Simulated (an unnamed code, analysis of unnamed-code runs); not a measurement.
**V_N in BN (F-43m), charge +1**

One charge state (+1) of a vacancy in BN (F-43m), run in a cell of 216 host atoms with 1 N taken out.

Main program and level: unnamed code; plane-wave PAW DFT, LDA; relaxation and single points of a defect supercell at fixed charge in a uniform background.

**1. The starting structure**

The cell holds 215 atoms: 108 B and 107 N. Cell: a = 10.742 Å, b = 10.742 Å, c = 10.742 Å, α = 90.0°, β = 90.0°, γ = 90.0°. It derives from BN (space group F-43m). Nearest the centre at fractional (0.417, 0.417, 0.583): B115 at 1.55 Å, B107 at 1.55 Å, B106 at 1.55 Å, B112 at 1.55 Å, N117 at 2.53 Å, N118 at 2.53 Å, N47 at 2.53 Å, N94 at 2.53 Å. The cell carries charge +1.

Screening for the image-charge correction: ε∞ = 4.61, ε0 = 6.79, computed on the host (DFPT, PBEsol, on the LDA cell), and a cell off the functional's own equilibrium shifts the ionic part.

The cell's shortest repeat is 10.7 Å.

**2. Geometry, LDA**

Each atom starts 0.05 Å or so off its site in a random direction: a symmetric start keeps its symmetry, and would miss off-centre moves and Jahn–Teller distortions. Forces are taken at the zone centre alone. The cell holds 1 electron fewer than the neutral one, with a uniform background that keeps it neutral on the whole.

qp1.relax_smeared/input.yaml reads:

```yaml
crystal:
  lattice:
    - [3.58056139, 0.0, 0.0]
    - [0.0, 0.0, -3.58056139]
    - [0.0, 3.58056139, 0.0]
  atoms:
    - { symbol: B, position: [0.0, 0.0, 0.0] }
    - { symbol: B, position: [0.0, 0.5, 0.5] }
    - { symbol: B, position: [0.5, 0.0, 0.5] }
    - { symbol: B, position: [0.5, 0.5, 0.0] }
    - { symbol: "N", position: [0.25, 0.25, 0.75] }
    - { symbol: "N", position: [0.25, 0.75, 0.25] }
    - { symbol: "N", position: [0.75, 0.25, 0.25] }
    - { symbol: "N", position: [0.75, 0.75, 0.75] }
  supercell: [3, 3, 3]
  defects: [{ vacancy: 108 }]
total_charge: 1
basis:
  ecutwfc: 420
  xc_grid: 2
hamiltonian:
  xc: lda
kpoints:
  mp_grid: { grid: [1, 1, 1] }
scf:
  occupations: { method: fermi_dirac, width: 0.01 }
  max_iter: 80
output:
  forces: true
  charged_corrections: { epsilon: 4.61, static_epsilon: 6.79 }
relax:
  f_tol: 0.01
  max_steps: 80
  random_displacement: { amplitude: 0.05, seed: 7965 }
checkpoint:
  write: "../qp1.relax_smeared.run"
  compress: false
  write_wavefunctions: true
  write_every: 100000
```

Started as:

```sh
$ dft run input.yaml --threads 12 --pin off --max-ram 56524MiB --backend cuda --events-out ev --progress --plain --runs-dir out
```

Numbers of over 12 decimals in the logs are rounded to 6 here.

Log:

```text
[... repeated set-up lines and file paths are left out, and long positions are rounded to six places ...]
Engine: dft, aarch64-unknown-linux-gnu
Pseudopotentials: kind: paw
Pseudopotential: B, paw, valence charge 3, recommended cutoff 420 eV (normal), B.paw
Pseudopotential: N, paw, valence charge 5, recommended cutoff 420 eV (normal), N.paw
Functional definition: SPW92
  exchange = slater_x
  correlation = pw_c
[...]
Crystal: 215 atoms, lattice volume = 1239.416 Å³
Basis set: ecut = 420 eV, 24207 PW (Γ), exchange–correlation on 144×144×144 points (8 copies of the dense FFT grid, shifted against one another)
Bands: 644, of which v1, the nominal top of the filled ones, is band 429 counted from 1 (428 counted from 0)
Symmetry: 1 space group operations
k-points: 1
Non-local potential: B, projectors of the file, l = 0: 2, l = 1: 2, l = 2: 1
Non-local potential: N, projectors of the file, l = 0: 2, l = 1: 2, l = 2: 1
PAW form: soft (Blöchl's): semilocal exchange-correlation on the pseudo side does not see the compensation charge
PAW frozen core: B, regenerated for the run's functional, and the local potential with it (the file was generated under x = pbe(κ = 0.804, μ = 0.219515), c = pbe(β = 0.066725))
PAW frozen core: N, regenerated for the run's functional, and the local potential with it (the file was generated under x = pbe(κ = 0.804, μ = 0.219515), c = pbe(β = 0.066725))
PAW one-centre angular grid: B, 110 points (default); XC on 64 Gauss nodes
PAW one-centre angular grid: N, 110 points (default); XC on 64 Gauss nodes
Initial density: superposition of atomic densities (neutral atoms scaled as one to the charged cell's electrons: chi_scale 0, normalization atom), corrected by the library's trained network
Initial wavefunctions: pseudopotential atomic-orbital guess
[...]
Functional: x = slater, c = lda
SCF iter   1: F=—  HF=-56481.281241 eV  |F-HF|=—  |Δ(HF+E_count)|=         —  Δρ=7.25e-3  dr2=8.41e-1  ethr=1.77e-3  ⟨swp⟩=6.0  Hψ=2635  notcnv=0  defer=203
preconditioner: auto → Resta (q_TF=auto, 2.566 Å⁻¹)  ε∞=4.1  [insulator: Δε(μ)=3.578 eV  Ē_g=17.670 eV  σ=0.010 eV  W_gap=1.00  n_scr=364 (ndim 8)  ℏωp=30.9 eV  f_vac=0.000  D(μ)=0.00/eV (n_scr^D=0)  ε∞_Penn≈4.1]
SCF iter   2: F=—  HF=-56481.072905 eV  |F-HF|=—  |Δ(HF+E_count)|=   2.08e-1  Δρ=3.30e-3  dr2=1.32e-1  ethr=9.80e-5  ⟨swp⟩=3.0  Hψ=766  notcnv=0  defer=209
[...]
SCF iter   6: F=-56481.030002 eV  HF=-56481.030004 eV  |F-HF|=1.52e-6  |Δ(HF+E_count)|=   5.62e-8  Δρ=1.40e-5  dr2=1.88e-6  ethr=2.91e-10  ⟨swp⟩=4.0  Hψ=1556  notcnv=0
SCF 1 converged in 6 iterations: F = -56481.030002 eV  dr2 = 1.88e-6
  greatest PAW one-centre occupation: 0.788 electrons in one spin orbital (limit 2), on the N atom at site 38 (counted from 0), in its partial waves of l = 0
relax step   1: F+E_penalty+E_count = -56481.03000246 eV  Δ(F+E_penalty+E_count) = +0.000e0 eV  max|allowed force component| = 3.699e0 eV/Å  Δτ_max = 0.0000 Å  (6 SCF iters, dr2 threshold 2.50e-6 eV, accepted)
[... the SCF cycles and remarks between the steps are left out from here to the last step ...]
relax step   2: F+E_penalty+E_count = -56488.94145959 eV  Δ(F+E_penalty+E_count) = -7.911e0 eV  max|allowed force component| = 1.847e0 eV/Å  Δτ_max = 0.0750 Å  (6 SCF iters, dr2 threshold 1.00e-4 eV, accepted)
relax step   3: F+E_penalty+E_count = -56491.48325126 eV  Δ(F+E_penalty+E_count) = -2.542e0 eV  max|allowed force component| = 6.232e-2 eV/Å  Δτ_max = 0.0526 Å  (5 SCF iters, dr2 threshold 1.00e-4 eV, accepted)
relax step   4: F+E_penalty+E_count = -56491.48325261 eV  Δ(F+E_penalty+E_count) = -1.350e-6 eV  max|allowed force component| = 6.217e-2 eV/Å  Δτ_max = 0.0000 Å  (4 SCF iters, accepted)
relax step   5: F+E_penalty+E_count = -56491.48500721 eV  Δ(F+E_penalty+E_count) = -1.755e-3 eV  max|allowed force component| = 3.068e-3 eV/Å  Δτ_max = 0.0072 Å  (5 SCF iters, dr2 threshold 2.42e-7 eV, accepted)
[...]
SCF 6 converged in 2 iterations: F = -56491.485007 eV  dr2 = 8.54e-9
relax step   6: F+E_penalty+E_count = -56491.48500722 eV  Δ(F+E_penalty+E_count) = -8.149e-9 eV  max|allowed force component| = 3.063e-3 eV/Å  Δτ_max = 0.0000 Å  (2 SCF iters, accepted)
[...]
SCF converged after 2 iterations
[...]
- { symbol: N, position: [0.916506, 0.083392, 0.416849] }
    - { symbol: N, position: [0.916422, 0.250034, 0.583459] }
    - { symbol: B, position: [0.666351, -1.1126994986276867e-5, 0.666763] }
    - { symbol: B, position: [0.666322, 0.166737, 0.833359] }
    - { symbol: B, position: [0.833056, 3.646998960384045e-6, 0.833502] }
    - { symbol: B, position: [0.833070, 0.166707, 0.666763] }
    - { symbol: N, position: [0.749616, 0.083442, 0.916652] }
    - { symbol: N, position: [0.749355, 0.250249, 0.749845] }
    - { symbol: N, position: [0.916340, 0.083393, 0.750069] }
    - { symbol: N, position: [0.916340, 0.250025, 0.916701] }
    - { symbol: B, position: [0.666350, 0.333332, 0.000105] }
    - { symbol: B, position: [0.666349, 0.499943, 0.166815] }
    - { symbol: B, position: [0.833152, 0.333173, 0.166729] }
    - { symbol: B, position: [0.833152, 0.500100, 0.000189] }
    - { symbol: N, position: [0.749521, 0.416615, 0.250359] }
    - { symbol: N, position: [0.749666, 0.583246, 0.083541] }
    - { symbol: N, position: [0.916419, 0.416634, 0.083457] }
    - { symbol: N, position: [0.916340, 0.583245, 0.250215] }
    - { symbol: B, position: [0.667030, 0.332605, 0.332852] }
    - { symbol: B, position: [0.666730, 0.499698, 0.500395] }
    - { symbol: B, position: [0.833313, 0.333289, 0.500112] }
    - { symbol: B, position: [0.833070, 0.499940, 0.333532] }
    - { symbol: N, position: [0.749648, 0.416635, 0.583460] }
    - { symbol: N, position: [0.749358, 0.583023, 0.417072] }
    - { symbol: N, position: [0.916422, 0.416635, 0.416859] }
    - { symbol: N, position: [0.916423, 0.583237, 0.583459] }
    - { symbol: B, position: [0.666729, 0.333572, 0.666523] }
    - { symbol: B, position: [0.667032, 0.500674, 0.834066] }
    - { symbol: B, position: [0.833069, 0.333332, 0.833385] }
    - { symbol: B, position: [0.833313, 0.499983, 0.666805] }
    - { symbol: N, position: [0.749520, 0.416657, 0.916555] }
    - { symbol: N, position: [0.749650, 0.583275, 0.750096] }
    - { symbol: N, position: [0.916422, 0.416636, 0.750060] }
    - { symbol: N, position: [0.916505, 0.583246, 0.916703] }
    - { symbol: B, position: [0.666608, 0.666821, 0.000377] }
    - { symbol: B, position: [0.666467, 0.833268, 0.166826] }
    - { symbol: B, position: [0.833055, 0.666680, 0.166827] }
    - { symbol: B, position: [0.833154, 0.833367, 0.000190] }
    - { symbol: N, position: [0.749615, 0.749828, 0.250264] }
    - { symbol: N, position: [0.749709, 0.916636, 0.083459] }
    - { symbol: N, position: [0.916421, 0.749923, 0.083460] }
    - { symbol: N, position: [0.916424, 0.916634, 0.250172] }
    - { symbol: B, position: [0.666320, 0.666534, 0.333560] }
    - { symbol: B, position: [0.666351, 0.833280, 0.500153] }
    - { symbol: B, position: [0.833070, 0.666563, 0.500154] }
    - { symbol: B, position: [0.833056, 0.833266, 0.333413] }
    - { symbol: N, position: [0.749522, 0.749734, 0.583479] }
    - { symbol: N, position: [0.749668, 0.916553, 0.416847] }
    - { symbol: N, position: [0.916341, 0.749878, 0.416848] }
    - { symbol: N, position: [0.916421, 0.916637, 0.583460] }
    - { symbol: B, position: [0.667031, 0.667242, 0.667490] }
    - { symbol: B, position: [0.666607, 0.833552, 0.833643] }
    - { symbol: B, position: [0.833343, 0.666822, 0.833645] }
    - { symbol: B, position: [0.833153, 0.833367, 0.666922] }
    - { symbol: N, position: [0.749754, 0.749968, 0.916790] }
    - { symbol: N, position: [0.749666, 0.916719, 0.750069] }
    - { symbol: N, position: [0.916505, 0.749880, 0.750069] }
    - { symbol: N, position: [0.916422, 0.916636, 0.916746] }
```

Wall time 6.3 s (1 × NVIDIA GB200 with 12 threads of Arm Neoverse V2, shared host); peak memory 1.6 GiB; 19 s of CPU time.

Relaxation path:

```
step  energy less that of the first step (eV)  largest force component (eV/Å)
   1                                   0.0000                          3.6991
   2                                  -7.9115                          1.8467
   3                                 -10.4532                          0.0623
   4                                 -10.4533                          0.0622
   5                                 -10.4550                          0.0031
   6                                 -10.4550                          0.0031
```

The atoms that moved most (Å, from the sites as typed, ahead of the random displacement, the mean shift of all atoms taken out):

```
atom      dx      dy      dz  length
B107   0.053  -0.053   0.053   0.091
B115   0.053   0.053  -0.053   0.091
B112  -0.053   0.053   0.053   0.091
B106  -0.053  -0.053  -0.053   0.091
N118  -0.014  -0.014   0.001   0.019
 N94   0.001  -0.014  -0.014   0.019
 N86  -0.001   0.014  -0.014   0.019
 N40   0.014   0.001   0.014   0.019
```

The largest force component ends at 0.0031 eV/Å, within the tolerance of 0.01 eV/Å. The energy fell by 10.46 eV, counted from the randomly displaced start.

Neighbours of the ideal centre at the end:

```
atom  distance (Å)
B107         1.640
B115         1.641
B106         1.642
B112         1.644
N110         2.510
N111         2.511
 N88         2.511
N109         2.512
N118         2.512
 N86         2.512
N117         2.513
 N39         2.514
 N94         2.514
 N40         2.514
 N16         2.515
 N47         2.516
```

**3. Single point on the relaxed structure**

This run also reports how far each state near the gap is spread.

qp1.point/input.yaml reads:

```yaml
crystal:
  checkpoint: "../qp1.relax_smeared.run"
  host: checkpoint
total_charge: 1
basis:
  ecutwfc: 420
  xc_grid: 2
hamiltonian:
  xc: lda
kpoints:
  mp_grid: { grid: [1, 1, 1] }
scf:
  occupations: { method: fermi_dirac, width: 0.01 }
  max_iter: 80
output:
  forces: true
  eigenvalues: true
  charged_corrections:
    epsilon: 4.61
    static_epsilon: 6.79
    defect_position: [0.416667, 0.416667, 0.583333]
  eigenstates: { localisation: true }
  populations: true
  band_densities: [{ bands: [v1, v1] }, { bands: [c1, c1] }]
  write_density: true
  write_potential: true
  volumetric_format: npy
checkpoint:
  write: "../qp1.point.run"
  compress: false
  write_wavefunctions: false
  write_every: 100000
```

Log:

```text
Warning: the atoms were moved onto the symmetric positions of the space group found under crystal.symmetry.tolerance 1.0e-5 (fractional; no operation is sought that the atoms, as they stand in a round [...]
Warning: at least one further symmetry operation maps every atom of the structure, as the run holds it, onto an atom to within 2.85e-5 (fractional), and is not used: no operation is sought that the at [...]
[...]
SCF 1 converged in 7 iterations: F = -56491.485008 eV  dr2 = 1.09e-8
[...]
SCF converged after 7 iterations
[...]
spilling = 0.003436 (of n_electrons = 858.000000)
--- Band densities, each state counted as filled ---
[...]
```

Wall time 2.7 s (1 × NVIDIA GB200 with 12 threads); peak memory 1.4 GiB.

States next to the filling edge at the first k-point, on the run's own zero (eigenstates.tsv). The participation number counts the atoms that a state is spread over, of 215; bands count from 0.

```
spin  band  energy (eV)  occupation  participation  largest share on  share
both   423       10.452        2.00          116.1              N207   0.02
both   424       10.452        2.00          116.1              N125   0.03
both   425       11.120        2.00           14.2              B106   0.13
both   426       11.257        2.00          150.9               N15   0.01
both   427       11.257        2.00          151.4              N103   0.01
both   428       11.257        2.00          151.4              N165   0.01
both   429       15.630        0.00            5.9              B112   0.31
both   430       15.630        0.00            5.9              B115   0.37
both   431       15.630        0.00            5.2              B106   0.41
both   432       15.760        0.00          204.0               B90   0.01
both   433       15.760        0.00          204.0               B35   0.01
```

Under LDA at the zone centre alone, the highest filled state is spread over 151 of 215 atoms, and the lowest empty one, 4.37 eV above it, is spread over 6 of 215 atoms.

From the caveats of place-levels on the LDA run of this state at the zone centre alone, each cut to its opening words:

- charge +1: it parts from the run at its places by a charge that spreads by about 3.3 Å along one vector (1.9 Å or more is wide), by its potential at epsilon 4.61, taken [...]
- charge +1: its only k-point is the zone centre, where a defect's energies can be off by tenths of an eV or more

**4. Results**

```
charge                                                                 : +1
total moment                                                           : none, the run has no spin polarisation
energy gained in the first finished relaxation of this state as set up : 10.46 eV, from the randomly displaced start
largest displacement from the ideal sites                              : 0.09 Å
atoms nearest to the centre                                            : B 1.64, B 1.64, B 1.64, B 1.64, N 2.51, N 2.51, N 2.51, N 2.51, N 2.51, N 2.51, N 2.51, N 2.51, N 2.51, N 2.51 Å
highest filled state at the first k-point                              : spread over 151 of 215 atoms
lowest empty state at the first k-point                                : 4.37 eV above it, spread over 6 of 215 atoms
```

**Reading.** At charge +1 the cell relaxes by 10.46 eV from its start (a figure that depends in part on that start) in its first finished relaxation; after the last one (LDA) atoms stand up to 0.09 Å from the ideal sites; at the first k-point the highest filled state is spread over 151 of 215 atoms and the lowest empty one lies 4.37 eV above it. place-levels (LDA) holds charge +1 at 0 μB, and puts (+2/+1) at -0.01 eV (with band filling) above the valence top, with a gap of 4.39 eV. The energy fell by 10.455 eV from the randomly displaced start; against the sites as typed, B107 ends farthest off, by 0.09 Å, once the mean shift is taken out. Against a neutral run at the same places, place-levels reads the difference in charge as wide (3.28 Å where it is widest against the cell, wide from 1.86 Å); the carrier so read can be that of either run. Limits: LDA makes the gap too small and tends to spread out bound carriers.

[Logs are printed without paths, hosts, clocks, repeated set-up lines and the standing remarks that a program may print on its own settings, such as how far it seeks lower states.]

[Hosts, paths, dates, database ids (printed as entryN), source tags and the programs' standing remarks are cut or masked in the printed files.]

[A defect's name tells the site on which it was built; relaxed atoms can leave that site.]

[For some hosts the program warned that the k-mesh of the response run may be too coarse for force constants and the static dielectric constant; such warnings are not shown here.]
